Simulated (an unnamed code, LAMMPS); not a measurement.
**Relaxing glassy 67P2O5-33MgO (mol %) (80 atoms)**

Aim: bring glassy 67P2O5-33MgO (mol %) (80 atoms) to a nearby minimum of the energy and see what moves.

Program: the unnamed code. Level of theory: Kohn-Sham DFT, PBE, PAW (set soft_2), plane waves. Results are calculated unless marked as measured.

**1. The starting structure**

The cell holds 80 atoms: 20 P, 5 Mg and 55 O. Its edges and angles: a = 10.335 Å, b = 10.335 Å, c = 10.335 Å, α = 90.0°, β = 90.0°, γ = 90.0°. 80 atoms (20 P, 5 Mg, 55 O) placed at random at 2.44 g/cm³, melted at 4000 K for 10 ps at fixed volume with the Morse and Coulomb pair potential with partial charges (Pedone, Malavasi, Menziani, Cormack and Segre, J. Phys. Chem. B 110, 11780 (2006)). Quenched from 4000 K to 300 K at 25 K/ps and fixed volume, held 5 ps.

Before any run, some limits are plain. The quench rate of 25 K/ps far exceeds what a furnace or splat quench reaches, so expect more defects and frozen-in strain than in a real sample. The network of bonds at the start is that of the classical potential that made the cell. Only the Γ point is sampled, in a cell whose shortest periodic width is 10 Å.

**2. How the cell was made**

A classical potential makes the cell, at a small fraction of what the same run would cost in DFT.

This step: classical MD, Morse and Coulomb pair potential with partial charges (Pedone, Malavasi, Menziani, Cormack and Segre, J. Phys. Chem. B 110, 11780 (2006)) (LAMMPS 22 Jul 2025 - Update 4).

Input file in.lmp:

```
# melt-quench of P20Mg5O55
units metal
atom_style charge
boundary p p p
region box block 0 10.3354 0 10.3354 0 10.3354
create_box 3 box
mass 1 30.9738   # P
mass 2 24.3050   # Mg
mass 3 15.9990   # O
create_atoms 1 random 20 317138 NULL overlap 1.5 maxtry 2000
create_atoms 2 random 5 317145 NULL overlap 1.5 maxtry 2000
create_atoms 3 random 55 317152 NULL overlap 1.5 maxtry 2000
pair_style hybrid/overlay pedone 5.5 coul/long 8.0
pair_coeff * * coul/long
pair_coeff 1 3 pedone 0.831326 2.585833 1.800790 1   # P-O
pair_coeff 2 3 pedone 0.038908 2.281000 2.586153 5   # Mg-O
pair_coeff 3 3 pedone 0.042395 1.379316 3.618701 22   # O-O
set type 1 charge 3
set type 2 charge 1.2
set type 3 charge -1.2
kspace_style pppm 1.0e-4
neigh_modify delay 0 every 1 check yes
thermo_style custom step time temp pe press density
thermo_modify norm yes
timestep 0.002
thermo 100
min_style cg
minimize 1e-4 1e-4 200 2000
reset_timestep 0
velocity all create 4000 317139 mom yes dist gaussian
fix lim all nve/limit 0.05
fix lan all langevin 4000 4000 0.2 317140 zero yes
thermo 500
run 1000 post no
# [... 7 lines left out ...]
fix md all nvt temp 4000 300 0.2
run 74000 post no
unfix md
thermo 1250
fix md all nvt temp 300 300 0.2
run 2500 post no
unfix md
write_dump all custom glass.dump id type xs ys zs modify sort id
```

Started as:

```bash
lmp -in in.lmp -log none -nocite
```

Numbers of over 12 decimals in the logs are rounded to 6 here.

The program printed:

```text
LAMMPS (22 Jul 2025 - Update 4)
Created orthogonal box = (0 0 0) to (10.3354 10.3354 10.3354)
Created 20 atoms
Created 5 atoms
Created 55 atoms
PPPM initialization ...
  G vector (1/distance) = 0.38728052
  grid = 12 12 12
  estimated relative force accuracy = 6.0764364e-05
   Step          Time           Temp          PotEng         Press         Density
         0   0              0             -2.7111393      689431.66      2.4380114
        90   0.18           0             -20.895013     -5894.4743      2.4380114
Minimization stats:
  Stopping criterion = energy tolerance
  Energy initial, next-to-last, final =
     -2.71113928132576  -20.8933361051356  -20.8950133918007
  Force two-norm initial, final = 379.13713 3.2351208
  Iterations, force evaluations = 90 125
   Step          Time           Temp          PotEng         Press         Density
         0   0              4000          -20.895013      33622.979      2.4380114
       500   1              1985.9598     -20.655324     -4398.1618      2.4380114
      1000   2              1801.3645     -20.664928      25081.712      2.4380114
   Step          Time           Temp          PotEng         Press         Density
      1000   2              1801.3645     -20.664928      25081.712      2.4380114
      1666   3.332          4388.3423     -20.319542      35548.461      2.4380114
      2499   4.998          3805.6291     -20.440003      54391.376      2.4380114
      3332   6.664          4193.5447     -20.351154      73546.779      2.4380114
      4165   8.33           3921.4947     -20.422075      55936.747      2.4380114
      4998   9.996          3346.477      -20.518046     -40483.405      2.4380114
      5831   11.662         3832.9096     -20.400296      15651.034      2.4380114
[... 1 line left out ...]
   Step          Time           Temp          PotEng         Press         Density
[... 11 lines left out ...]
     80000   160            264.66177     -21.002123     -6804.7153      2.4380114
   Step          Time           Temp          PotEng         Press         Density
     80000   160            264.66177     -21.002123     -6804.7153      2.4380114
     81250   162.5          289.97738     -21.005751     -21134.906      2.4380114
     82500   165            270.80931     -21.010431     -28107.1        2.4380114
```

**3. Single point at the start**

The forces at the start show how far the geometry lies from a minimum of this functional.

Input file input.yaml:

```yaml
crystal:
  lattice:
    - [10.3354, 0.0, 0.0]
    - [0.0, 10.3354, 0.0]
    - [0.0, 0.0, 10.3354]
  atoms:
    - { symbol: P, position: [0.74976, 0.34122, 0.49433] }
    - { symbol: P, position: [0.91795, 0.63349, 0.91721] }
    - { symbol: P, position: [0.71887, 0.22785, 0.77342] }
    - { symbol: P, position: [0.50043, 0.47973, 0.15892] }
    - { symbol: P, position: [0.14029, 0.3281, 0.39341] }
    - { symbol: P, position: [0.74086, 0.79466, 0.7488] }
    - { symbol: P, position: [0.1786, 0.68371, 0.2263] }
    - { symbol: P, position: [0.44081, 0.69633, 0.38589] }
    - { symbol: P, position: [0.939, 0.02227, 0.75881] }
    - { symbol: P, position: [0.51636, 0.99316, 0.77491] }
    - { symbol: P, position: [0.08485, 0.06562, 0.50496] }
    - { symbol: P, position: [0.1333, 0.18986, 0.12511] }
    - { symbol: P, position: [0.72795, 0.82149, 0.38991] }
    - { symbol: P, position: [0.65536, 0.96586, 0.14777] }
    - { symbol: P, position: [0.79904, 0.46616, 0.14027] }
    - { symbol: P, position: [0.1204, 0.39338, 0.90116] }
    - { symbol: P, position: [0.37795, 0.98572, 0.49183] }
    - { symbol: P, position: [0.93362, 0.58863, 0.39324] }
    - { symbol: P, position: [0.37947, 0.55217, 0.89222] }
    - { symbol: P, position: [0.08193, 0.66942, 0.6497] }
    - { symbol: Mg, position: [0.52781, 0.21612, 0.30203] }
    - { symbol: Mg, position: [0.02928, 0.91982, 0.0541] }
    - { symbol: Mg, position: [0.85176, 0.16631, 0.24979] }
    - { symbol: Mg, position: [0.34907, 0.94644, 0.0585] }
    - { symbol: Mg, position: [0.35621, 0.47872, 0.60115] }
    - { symbol: O, position: [0.65877, 0.10505, 0.19758] }
    - { symbol: O, position: [0.83657, 0.71996, 0.39728] }
    - { symbol: O, position: [0.81956, 0.46973, 0.48442] }
    - { symbol: O, position: [0.85977, 0.53077, 0.26575] }
    - { symbol: O, position: [0.84663, 0.90117, 0.74536] }
    - { symbol: O, position: [0.04907, 0.66793, 0.29838] }
    - { symbol: O, position: [0.61766, 0.88568, 0.77955] }
    - { symbol: O, position: [0.39807, 0.84749, 0.45439] }
    - { symbol: O, position: [0.02716, 0.00638, 0.86879] }
    - { symbol: O, position: [0.1203, 0.29157, 0.00944] }
    - { symbol: O, position: [0.71593, 0.71993, 0.63112] }
    - { symbol: O, position: [0.42395, 0.00743, 0.88106] }
    - { symbol: O, position: [0.78594, 0.69954, 0.85391] }
    - { symbol: O, position: [0.44972, 0.35214, 0.18818] }
    - { symbol: O, position: [0.98525, 0.65599, 0.76782] }
    - { symbol: O, position: [0.02097, 0.98845, 0.40388] }
    - { symbol: O, position: [0.18805, 0.57507, 0.66926] }
    - { symbol: O, position: [0.19758, 0.56233, 0.15264] }
    - { symbol: O, position: [0.65352, 0.46933, 0.15608] }
    - { symbol: O, position: [0.72315, 0.32227, 0.88276] }
    - { symbol: O, position: [0.84033, 0.13277, 0.77891] }
    - { symbol: O, position: [0.15194, 0.27065, 0.25356] }
    - { symbol: O, position: [0.2367, 0.03057, 0.50671] }
    - { symbol: O, position: [0.61496, 0.34286, 0.42947] }
    - { symbol: O, position: [0.82895, 0.24054, 0.42219] }
    - { symbol: O, position: [0.45734, 0.52287, 0.02094] }
    - { symbol: O, position: [0.44358, 0.0747, 0.39601] }
    - { symbol: O, position: [0.52205, 0.91454, 0.12756] }
    - { symbol: O, position: [0.01839, 0.4996, 0.92267] }
    - { symbol: O, position: [0.24278, 0.10352, 0.09511] }
    - { symbol: O, position: [0.09516, 0.2103, 0.46897] }
    - { symbol: O, position: [0.18664, 0.81916, 0.15398] }
    - { symbol: O, position: [0.44784, 0.49914, 0.77625] }
    - { symbol: O, position: [0.00661, 0.62584, 0.52531] }
    - { symbol: O, position: [0.42995, 0.60679, 0.49822] }
    - { symbol: O, position: [0.01081, 0.06087, 0.63624] }
    - { symbol: O, position: [0.58591, 0.76033, 0.37803] }
    - { symbol: O, position: [0.73635, 0.29587, 0.64081] }
    - { symbol: O, position: [0.83522, 0.55579, 0.03102] }
    - { symbol: O, position: [0.85032, 0.33129, 0.14424] }
    - { symbol: O, position: [0.60562, 0.12528, 0.77246] }
    - { symbol: O, position: [0.09486, 0.32546, 0.7757] }
    - { symbol: O, position: [0.29889, 0.69946, 0.31675] }
    - { symbol: O, position: [0.26981, 0.36613, 0.4473] }
    - { symbol: O, position: [0.73064, 0.88928, 0.25211] }
    - { symbol: O, position: [0.0463, 0.44088, 0.38443] }
    - { symbol: O, position: [0.72863, 0.96261, 0.02202] }
    - { symbol: O, position: [0.35366, 0.69215, 0.89288] }
    - { symbol: O, position: [0.47844, 0.59025, 0.26165] }
    - { symbol: O, position: [0.44714, 0.99462, 0.63137] }
    - { symbol: O, position: [0.00999, 0.10658, 0.14486] }
    - { symbol: O, position: [0.11637, 0.80853, 0.62867] }
    - { symbol: O, position: [0.72838, 0.93062, 0.48317] }
    - { symbol: O, position: [0.25679, 0.45922, 0.90224] }
    - { symbol: O, position: [0.98259, 0.73914, 0.99704] }
kpoints:
  mp_grid: { grid: [1, 1, 1] }
hamiltonian:
  xc: pbe
scf:
  occupations: { method: fixed }
output:
  forces: true
```

Started as:

```bash
dft run input.yaml --threads 4 --pin off --max-ram 8192MiB --backend cpu --events-out ev --progress --plain --runs-dir out
```

The program printed:

```text
Engine: dft, aarch64-unknown-linux-gnu
Pseudopotentials: kind: paw
Pseudopotential: P, paw, valence charge 5, recommended cutoff 420 eV (normal), P.paw
Pseudopotential: Mg, paw, valence charge 10, recommended cutoff 420 eV (normal), Mg.paw
Pseudopotential: O, paw, valence charge 6, recommended cutoff 420 eV (normal), O.paw
Functional definition: PBE
  parameter kappa = 0.804
  parameter beta = 0.066725
  exchange = pbe_x(kappa = kappa, mu = beta*pi^2/3)
  correlation = pbe_c(beta = beta)
Crystal: 80 atoms, lattice volume = 1104.033 Å³
Basis set: ecut = 420 eV, 21631 PW (Γ), exchange–correlation on 144×144×144 points (8 copies of the dense FFT grid, shifted against one another)
Bands: 320, of which v1, the nominal top of the filled ones, is band 240 counted from 1 (239 counted from 0)
Symmetry: 1 space group operations
Space group: P1 (ITA 1), of the structure as read, at distance tolerance 1.0e-4 Å
k-points: 1
Non-local potential: P, projectors of the file, l = 0: 2, l = 1: 2, l = 2: 2
Non-local potential: Mg, projectors of the file, l = 0: 3, l = 1: 2, l = 2: 1
Non-local potential: O, projectors of the file, l = 0: 2, l = 1: 2, l = 2: 1
PAW form: soft (Blöchl's): semilocal exchange-correlation on the pseudo side does not see the compensation charge
PAW one-centre angular grid: P, 110 points (default); XC on 64 Gauss nodes
PAW one-centre angular grid: Mg, 110 points (default); XC on 64 Gauss nodes
PAW one-centre angular grid: O, 110 points (default); XC on 64 Gauss nodes
Initial density: superposition of atomic densities (neutral atoms: chi_scale 0, normalization atom), corrected by the library's trained network
Initial wavefunctions: pseudopotential atomic-orbital guess
Functional: x = pbe(κ = 0.804, μ = 0.219515), c = pbe(β = 0.066725)
SCF iter   1: F=—  HF=-55961.398167 eV  |F-HF|=—  |Δ(HF+E_count)|=         —  Δρ=4.65e-3  dr2=3.29e-1  ethr=1.77e-3  ⟨swp⟩=7.0  Hψ=1179  notcnv=0  defer=78
preconditioner: auto → Resta (q_TF=auto, 2.375 Å⁻¹)  ε∞=3.0  [insulator: Δε(μ)=2.464 eV  Ē_g=16.470 eV  n_scr=250 (ndim 8)  ℏωp=23.4 eV  f_vac=0.210  ε∞_Penn≈3.0]
SCF iter   2: F=—  HF=-55961.335655 eV  |F-HF|=—  |Δ(HF+E_count)|=   6.25e-2  Δρ=2.49e-3  dr2=6.52e-2  ethr=6.84e-5  ⟨swp⟩=4.0  Hψ=575  notcnv=0  defer=78
SCF iter   3: F=—  HF=-55961.327489 eV  |F-HF|=—  |Δ(HF+E_count)|=   8.17e-3  Δρ=1.03e-3  dr2=1.96e-2  ethr=1.36e-5  ⟨swp⟩=3.0  Hψ=441  notcnv=0  defer=70
automatic band count: iteration 3 solves 312 bands in place of 320: the levels show a gap, and the empty bands left out lie too high to hold charge; the band table lists the bands solved (type scf.n_extra_bands for more)
SCF iter   4: F=—  HF=-55961.323543 eV  |F-HF|=—  |Δ(HF+E_count)|=   3.95e-3  Δρ=4.13e-4  dr2=2.10e-3  ethr=4.08e-6  ⟨swp⟩=3.0  Hψ=431  notcnv=0  defer=70
SCF iter   5: F=—  HF=-55961.323286 eV  |F-HF|=—  |Δ(HF+E_count)|=   2.57e-4  Δρ=2.11e-4  dr2=4.82e-4  ethr=4.37e-7  ⟨swp⟩=3.0  Hψ=505  notcnv=0  defer=70
SCF iter   6: F=—  HF=-55961.323301 eV  |F-HF|=—  |Δ(HF+E_count)|=   1.54e-5  Δρ=6.80e-5  dr2=4.49e-5  ethr=1.00e-7  ⟨swp⟩=3.0  Hψ=427  notcnv=0  defer=70
SCF iter   7: F=—  HF=-55961.325161 eV  |F-HF|=—  |Δ(HF+E_count)|=   1.86e-3  Δρ=3.44e-5  dr2=1.16e-5  ethr=9.35e-9  ⟨swp⟩=3.0  Hψ=586  notcnv=0  defer=68
SCF iter   8: F=—  HF=-55961.325161 eV  |F-HF|=—  |Δ(HF+E_count)|=   5.71e-7  Δρ=1.02e-5  dr2=1.10e-6  ethr=2.41e-9  ⟨swp⟩=3.0  Hψ=427  notcnv=0  defer=68
SCF iter   9: F=—  HF=-55961.325162 eV  |F-HF|=—  |Δ(HF+E_count)|=   6.84e-7  Δρ=5.24e-6  dr2=2.74e-7  ethr=2.30e-10  ⟨swp⟩=3.0  Hψ=507  notcnv=0  defer=68
SCF iter  10: F=-55961.325162 eV  HF=-55961.325162 eV  |F-HF|=7.71e-9  |Δ(HF+E_count)|=   3.38e-8  Δρ=2.12e-6  dr2=4.49e-8  ethr=2.08e-11  ⟨swp⟩=6.0  Hψ=1122  notcnv=0
SCF 1 converged in 10 iterations: F = -55961.325162 eV  dr2 = 4.49e-8
  greatest PAW one-centre occupation: 1.000 electrons in one spin orbital (limit 2), on the Mg atom at site 20 (counted from 0), in its partial waves of l = 0
SCF converged after 10 iterations
Free energy (F): -55961.325162 eV
Harris-Foulkes:  -55961.325162 eV  (|F-HF|=7.71e-9)
Internal energy: -55961.325162 eV  (E = F + TS)
E sigma→0 (E₀):  -55961.325162 eV
Fermi energy:    3.552082 eV
--- Per-component energies (eV) ---
  E_band       = -4269.515376
  E_kinetic    = 11715.998239
  E_local      = -41560.157839  (includes V_loc(G=0)·N_el)
  E_nonlocal   = 3720.614438
  E_hartree    = 15390.071829
  E_xc         = -5462.801050
  E_vxc        = -6620.147194  (∫ρ·V_xc dr)
  E_paw        = -21582.086142  (= ΣΔE_a)
  E_vpaw       = -2306.104365  (= ΣTr[D̂ρ^β])
  E_aug_tail   = 0.139444  (compensation charges beyond the density's cutoff)
  E_ewald      = -18183.104082
  E_smearing   = -0.000000  (= −TS)
  E_closure    = -0.000000  (closes the sum)
  Σ components = -55961.325162   (vs F -55961.325162, Δ=0.00e0)
--- Forces (eV/Å), atoms counted from 1 ---
  atom   1  P     -0.65227452    -0.63878236    -3.91784097
  atom   2  P      4.30974623     1.26368716    -0.77907618
  atom   3  P      0.91486742     1.34698420     2.44395316
  atom   4  P     -0.69242339     3.73255874     0.61883293
  atom   5  P      1.41689014     4.88459638     0.03816858
  atom   6  P     -0.00449330    -1.66641412    -2.59228917
  atom   7  P      0.94869021    -0.42809749    -2.77346913
  atom   8  P     -0.57765360    -0.85141047    -0.10229092
  atom   9  P     -1.46365819    -1.02128796     2.19462848
  atom  10  P      0.37668983     2.07419109    -2.05041495
  atom  11  P     -0.27212327    -2.66472657    -2.67114824
  atom  12  P     -1.46717658     0.58531734    -0.27906583
  atom  13  P     -1.93925050     1.72256041     1.36643708
  atom  14  P      0.18332671     0.91115566    -3.89736129
[...]
atom  79  O     -0.45515096    -0.80580773     1.27797601
  atom  80  O     -0.65637458    -0.09189749    -0.19378486
  max |Σ_I F_I| component: 3.23e-5 eV/Å
```

It took 8.9 s on 4 threads of Arm Neoverse V2, shared host; peak memory 1.1 GiB; 34 s of CPU time.

Numbers from this run:

```
free energy            : -55961.3252 eV
free energy per atom   : -699.5166 eV/atom
SCF cycles             : 10
r.m.s. force component : 1.336 eV/Å
longest force          : 5.121 eV/Å
Fermi energy           : 3.552 eV
```

The r.m.s. force component of 1.3 eV/Å sets the starting point.

Neighbours are counted within 2.11 Å (O-P), 2.68 Å (O-Mg).

Length of the force by element and coordination:

```csv
element,coordination,atoms,mean length of the force (eV/Å),spread,least,most
Mg,all,5,1.07,0.276,0.765,1.58
O,all,55,1.64,0.900,0.389,3.89
O,1,9,0.931,0.542,0.424,2.19
O,2,43,1.80,0.866,0.482,3.89
O,3,3,1.55,1.15,0.389,3.12
P,all,20,3.20,1.10,1.03,5.12
P,4,17,3.35,0.925,1.60,5.12
P,5,2,2.80,1.76,1.03,4.56
P,6,1,1.57,0,1.57,1.57
```

(Part 1 of 3 ends here.)

[Logs are printed without paths, hosts, clocks, repeated set-up lines and the standing remarks that a program may print on its own settings, such as how far it seeks lower states.]

[Hosts, paths, dates, database ids (printed as entryN), source tags and the programs' standing remarks are cut or masked in the printed files.]
